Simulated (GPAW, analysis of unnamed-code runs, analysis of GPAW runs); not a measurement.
# Reproducing a measured local vibrational mode: N3VH centre in diamond (GPAW), part 2 of 2

Subject: N3VH centre in diamond. Wanted: its local vibrational mode, in one set-up (PBE, plane waves 500 eV, 32-site cell, PBE lattice, k: the zone centre alone). The model is a cell of 32 host atoms with 1 site emptied, N put on another atom's site, N put on another atom's site, N put on another atom's site and H put in between. The frequencies come from force constants among the defect atom and its neighbours, with the masses of the isotopes named.

GPAW 26.7.0; PBE, plane waves 500 eV, 32-site cell, PBE lattice, k: the zone centre alone.

So far: The structure; Relaxation, charge 0.

### Step 3. Atom N22 moved by 0.015 A along x

Force constants come from the forces after small displacements; symmetry gives the rest. One such run is shown.

This step: GPAW plane-wave PAW DFT, PBE; single point of a defect supercell.

The input, run.py:

```python
import numpy as np
from ase.io import read, write
from ase.parallel import parprint, world
from gpaw import GPAW, PW

atoms = read('POSCAR')
calc = GPAW(mode=PW(500),
            xc='PBE',
            kpts={'size': (1, 1, 1), 'gamma': True},
            occupations={'name': 'fermi-dirac', 'width': 0.01},
            nbands=72,
            convergence={'density': 1e-06, 'forces': 0.0001},
            maxiter=150,
            symmetry='off',
            txt='gpaw.txt')
atoms.calc = calc
energy = atoms.get_potential_energy()
forces = atoms.get_forces()
parprint(f'Energy: {energy:.6f} eV, largest force {np.linalg.norm(forces, axis=1).max():.4f} eV/A')
calc.write('gs.gpw')
write('final.xyz', atoms)
for s in range(calc.get_number_of_spins()):
    parprint('Levels (eV), spin', s, calc.get_eigenvalues(kpt=0, spin=s)[-16:].round(3))
```

The input, POSCAR:

```
C  N  C  N  C  H 
 1.0000000000000000
    -3.5719578546040025    3.5719578546040025    3.5719578546040021
     3.5719578546040021   -3.5719578546040038    3.5719578546040016
     3.5719578546040029    3.5719578546040029   -3.5719578546040016
 C   N   C   N   C   H  
  21   1   2   2   5   1
Direct
 -0.0002797303441619 -0.0008693173677842  0.4994564781049980
  0.0013939736141014  0.2570274545139565  0.2574567638906121
[... 3 atom lines left out ...]
  0.2576213039058989  0.2570359890491445  0.0012569325234936
  0.2433600634116022  0.4982306839668180  0.7418234208963701
  0.2433409856389146  0.7413839280289007  0.4986633668435234
[... 1 atom line left out ...]
  0.4988267254338964  0.2427496348766769  0.7418317692591486
  0.4988116902620984  0.7413897497661235  0.2431845112283109
[... 2 atom lines left out ...]
  0.7419739797836503  0.4982260324561688  0.2432028401119833
[... 7 atom lines left out ...]
  0.2266352664146278  0.5010567013530504  0.5014838648477241
[... 2 atom lines left out ...]
  0.4995542480155670  0.2260160541814404  0.4993971129028789
  0.4995456924834910  0.4989680848845265  0.2264777673558763
[... 4 atom lines left out ...]
  0.7649908387015208  0.7643461320465886  0.7648427126536957
  0.5921424975028119  0.5912608773582906  0.5919995716843166
```

Launch:

```
$ OMP_NUM_THREADS=1 gpaw python run.py > stdout
```

The program printed:

```text
__  _  _
 | _ |_)|_||  |
 |__||  | ||/\| - 26.7.0

Input parameters:
  mode=PW(ecut=500.0),
  convergence={'density': 1e-06, 'forces': 0.0001},
  kpts=MonkhorstPack(size=(1, 1, 1), gamma=True),
  maxiter=150,
  nbands=72,
  occupations=Occupations(name='fermi-dirac', width=0.01),
  symmetry=Symmetry(point_group=False, time_reversal=False),
  xc=XC(name='PBE')

Diagonalizing LCAO Hamiltonian
Converting LCAO to pw mode

             C
           C  C
            C CC C   C
             C NC  H
         C      N C
           C C   C CNC
              C C    CCC
               C C      C C
                  C

Atoms  # Å, Bohr magnetons
|    | symbol |         x |         y |         z |    initial magnetic moments |
|----|--------|-----------|-----------|-----------|-----------------------------|
|  0 |      C |  1.781932 |  1.786143 | -1.788142 | ( 0.0000,  0.0000,  0.0000) |
|  1 |      C |  1.832737 |  0.006513 |  0.003446 | ( 0.0000,  0.0000,  0.0000) |
|  2 |      C |  1.781788 | -1.785023 |  1.782874 | ( 0.0000,  0.0000,  0.0000) |
|  3 |      C |  5.382073 |  0.009122 |  0.005830 | ( 0.0000,  0.0000,  0.0000) |
|  4 |      C |  0.002368 |  1.836967 |  0.003493 | ( 0.0000,  0.0000,  0.0000) |
|  5 |      C |  0.002399 |  0.006580 |  1.833844 | ( 0.0000,  0.0000,  0.0000) |
|  6 |      C |  3.560149 |  1.739375 | -0.000831 | ( 0.0000,  0.0000,  0.0000) |
|  7 |      C |  3.560193 |  0.002216 |  1.736191 | ( 0.0000,  0.0000,  0.0000) |
|  8 |      C | -1.789204 |  1.786032 |  1.783033 | ( 0.0000,  0.0000,  0.0000) |
|  9 |      C |  1.735095 |  3.564488 | -0.000912 | ( 0.0000,  0.0000,  0.0000) |
[...]
| 21 |      N |  2.771501 |  0.811057 |  0.808006 | ( 0.0000,  0.0000,  0.0000) |
[...]
| 24 |      N |  0.806759 |  2.760892 |  0.807881 | ( 0.0000,  0.0000,  0.0000) |
| 25 |      N |  0.806906 |  0.811032 |  2.757680 | ( 0.0000,  0.0000,  0.0000) |
| 26 |      C |  0.876687 | -0.913188 |  4.481301 | ( 0.0000,  0.0000,  0.0000) |
| 27 |      C | -0.917374 |  4.484328 |  0.877699 | ( 0.0000,  0.0000,  0.0000) |
| 28 |      C | -0.876669 |  2.651336 |  2.648220 | ( 0.0000,  0.0000,  0.0000) |
| 29 |      C | -0.917337 |  0.880937 |  4.481161 | ( 0.0000,  0.0000,  0.0000) |
| 30 |      C |  2.729683 |  2.734289 |  2.730741 | ( 0.0000,  0.0000,  0.0000) |
| 31 |      H |  2.111448 |  2.117747 |  2.112469 | ( 0.0000,  0.0000,  0.0000) |

Unit cell  # Å
| periodic |         x |         y |         z |  lengths |     angles |
|----------|-----------|-----------|-----------|----------|------------|
|      yes | -3.571958 |  3.571958 |  3.571958 | 6.186812 | 109.471221 |
|      yes |  3.571958 | -3.571958 |  3.571958 | 6.186812 | 109.471221 |
|      yes |  3.571958 |  3.571958 | -3.571958 | 6.186812 | 109.471221 |

Number of symmetries: 1
Symmetry operations  # r_c * U_cc + t_c -> r_c
|   | kind |            matrix            |
|---|------|------------------------------|
| 0 |  E   |  1, 0, 0,  0, 1, 0,  0, 0, 1 |

BZ-sampling:
  Number of BZ points: 1
  Number of IBZ points: 1

  Monkhorst-Pack size: [1, 1, 1]
  Monkhorst-Pack shift: [0, 0, 0]

K-points  # in reciprocal-cell coordinates
|   |                                coordinates |     weight |
|---|--------------------------------------------|------------|
| 0 | (  0.00000000,   0.00000000,   0.00000000) | 1.00000000 |

Plane wave coefficients: 2293
Cutoff: 500.0 eV

Spin-components: 1 (collinear spins)
Bands:           72
Projectors:      158
Spin-degeneracy: 2
Datatype:        float64

Density:
  Valence electrons: 128.0
  Components: 1
  Grid points: [32 32 32]
  Charge: 0.0  # |e|

Potential:
  Grid points: [32 32 32]

species:
  C:
    name:    Carbon
    Z:       6.0
    valence: 4
    core:    2
    charge:  0.0  # [|e|]
    compensation charges:
      type: gauss
      rc: 0.20  # [Å]
      lmax: 2
    cutoffs:
      filter: 1.14  # [Å]
      core: 1.14  # [Å]
    projectors
    | kind |    occ | energy [eV] | rcut [Å] |
    |------|--------|-------------|----------|
    |   2s |  2.000 |     -13.751 |    0.635 |
    |   2p |  2.000 |      -5.284 |    0.635 |
    |    s |        |      13.461 |    0.635 |
    |    p |        |      21.927 |    0.635 |
    |    d |        |       0.000 |    0.635 |

    Using partial waves for C as LCAO basis

  N:
    name:    Nitrogen
    Z:       7.0
    valence: 5
    core:    2
    charge:  0.0  # [|e|]
    compensation charges:
      type: gauss
      rc: 0.18  # [Å]
      lmax: 2
    cutoffs:
      filter: 1.11  # [Å]
      core: 0.96  # [Å]
    projectors
    | kind |    occ | energy [eV] | rcut [Å] |
    |------|--------|-------------|----------|
    |   2s |  2.000 |     -18.583 |    0.603 |
    |   2p |  3.000 |      -7.089 |    0.529 |
    |    s |        |       8.629 |    0.603 |
    |    p |        |      20.123 |    0.529 |
    |    d |        |       0.000 |    0.577 |

    Using partial waves for N as LCAO basis

  H:
    name:    Hydrogen
    Z:       1.0
    valence: 1
    core:    0
    charge:  0.0  # [|e|]
    compensation charges:
      type: gauss
      rc: 0.15  # [Å]
      lmax: 2
    cutoffs:
      filter: 0.85  # [Å]
      core: 0.53  # [Å]
    projectors
    | kind |    occ | energy [eV] | rcut [Å] |
    |------|--------|-------------|----------|
    |   1s |  1.000 |      -6.494 |    0.476 |
    |    s |        |      20.717 |    0.476 |
    |    p |        |       0.000 |    0.476 |

    Using partial waves for H as LCAO basis

Reference energy: -33231.241908  # eV

eigensolver:
  PPCG
  Converge bands: occupied
  niter=2

density mixing:
  MSR1-Mixer
  Pratt-step length: 0.05
  Maximum mixing coefficient: 0.75
  Old densities: 10
  SVD Regularization: 0.005
  Good broyden scale: 1.0
  Trust region scale: 1.0
  Backstep threshold: 4.0
  History deletion threshold: 6.0
  Fourier metric: weight=20.0, sigma=0.015

occupation numbers:
  Fermi-Dirac:
    width: 0.0100  # eV

poisson solver:
  ecut: 4000.0  # eV

xc functional:
  name: PBE with 2 nearest neighbor stencil

convergence criteria:
- Maximum integral of absolute [dens]ity change: 1e-06 electrons / valence electron
- Maximum change in the atomic [forces] across last 2 cycles: 0.0001 eV/Ang OR
Maximum error relative to the maximum force is below inf
- Maximum [total energy] change in last 3 cyles: 0.0005 eV / valence electron
- Maximum integral of absolute [eigenst]ate change: 4e-08 eV^2 / valence electron
maximum number of iterations: 150

SCF iterations
|iter     | |      energy | eigst |  dens |force |
|---------|-|-------------|-------|-------|------|
|iter:   1| | -281.600731 | +0.20 |       |      |
|iter:   2| | -280.457585 | -1.74 | -0.79 |      |
|iter:   3| | -273.334334 | -1.11 | -0.82 |      |
|iter:   4| | -273.166424 | -1.59 | -1.44 |      |
|iter:   5| | -273.112883 | -2.38 | -2.09 |      |
|iter:   6| | -273.115993c| -3.87 | -2.41 |      |
|iter:   7| | -273.116044c| -4.84 | -2.98 |      |
|iter:   8| | -273.116074c| -5.82 | -3.49 |      |
|iter:   9| | -273.116075c| -6.63 | -4.14 |      |
|iter:  10| | -273.116076c| -7.65c| -4.62 |      |
|iter:  11| | -273.116076c| -7.73c| -5.00 |      |
|iter:  12| | -273.116076c| -8.40c| -5.57 |      |
|iter:  13| | -273.116076c| -8.98c| -6.08c|      |
|iter:  14| | -273.116076c| -9.35c| -6.43c|-3.74 |
|iter:  15| | -273.116076c| -9.62c| -6.83c|-4.31c|

Converged in 15 steps
Energy contributions relative to reference atoms: (reference = -33231.241908)

Energy contributions:
  Kinetic:         245.502875
  Coulomb:        -222.401625
  Zero:              0.129929
  External:          0.000000
  Xc:             -296.347254
  Entropy:          -0.000000
  Spinorbit:         0.000000
  ----------------------------
  Free energy:    -273.116076
  Extrapolated:   -273.116076

dipole moment: (-0.185786, 0.386072, -0.035598)  # |e|*Ang

Fermi level: 13.827
Eigenvalues  # (at kpt = [0.000, 0.000, 0.000])
| band index |      eig [eV] | occ [0-2] |
|------------|---------------|-----------|
|          0 |       -10.399 |     2.000 |
|        ... |               |           |
|         56 |         8.512 |     2.000 |
|         57 |         8.516 |     2.000 |
|         58 |         9.857 |     2.000 |
|         59 |         9.978 |     2.000 |
|         60 |         9.981 |     2.000 |
|         61 |        11.581 |     2.000 |
|         62 |        12.110 |     2.000 |
|         63 |        12.125 |     2.000 |
|         64 |        15.774 |     0.000 |
|         65 |        15.774 |     0.000 |
|         66 |        16.120 |     0.000 |
|         67 |        16.467 |     0.000 |
|         68 |        16.478 |     0.000 |
|         69 |        16.882 |     0.000 |
|         70 |        17.488 |     0.000 |
|         71 |        17.500 |     0.000 |

Gap: 3.649 eV
Transition (v -> c):
  (s=0, k=0, n=63, [0.00, 0.00, 0.00]) -> (s=0, k=0, n=64, [0.00, 0.00, 0.00])
No difference between direct/indirect transitions

Forces  # eV/Ang
|        x |        y |        z |
|----------|----------|----------|
| -0.00153 | -0.00805 | -0.01309 |  # C    0
|  0.13572 |  0.07454 |  0.07274 |  # C    1
|  0.00038 | -0.01241 | -0.00726 |  # C    2
| -0.00740 |  0.00436 |  0.00643 |  # C    3
|  0.00568 |  0.00390 | -0.00981 |  # C    4
|  0.00569 | -0.00840 |  0.00369 |  # C    5
|  0.15940 |  0.04081 | -0.01958 |  # C    6
|  0.15916 | -0.01983 |  0.04107 |  # C    7
| -0.00626 | -0.00462 | -0.00760 |  # C    8
|  0.00229 |  0.01173 |  0.00078 |  # C    9
[...]
|  0.01209 | -0.00088 |  0.00011 |  # C   27
| -0.01868 |  0.00460 |  0.00399 |  # C   28
|  0.01355 | -0.00000 | -0.00073 |  # C   29
| -0.00792 | -0.00133 |  0.00022 |  # C   30
|  0.00045 | -0.00618 |  0.00332 |  # H   31

# Writing to gs.gpw (mode='')
```

The run converged, but on settings that a careful run would not use, so its numbers are not the defect's.

### Step 4. Local vibrational modes

Analysis of the runs above: force constants by central differences of GPAW plane-wave PAW DFT, PBE forces among the atoms nearest to a defect, the others at rest.

The run converged, but on settings that a careful run would not use, so its numbers are not the defect's.

### Step 5. Outcome

This set-up is not sound: the zone centre alone in a small cell. For the record: C-H stretch, 1H: computed 3257 cm⁻¹, measured 3107 cm⁻¹; 150 cm⁻¹ (5 %) above the measurement. C-H bend, 1H: computed 1349 cm⁻¹, measured 1405 cm⁻¹; 56 cm⁻¹ (4 %) below the measurement.

[Logs are printed without paths, hosts, clocks, repeated set-up lines and the standing remarks that a program may print on its own settings, such as how far it seeks lower states.]

[Hosts, paths, dates, database ids (printed as entryN), source tags and the programs' standing remarks are cut or masked in the printed files.]

[For some hosts the program warned that the k-mesh of the response run may be too coarse for force constants and the static dielectric constant; such warnings are not shown here.]
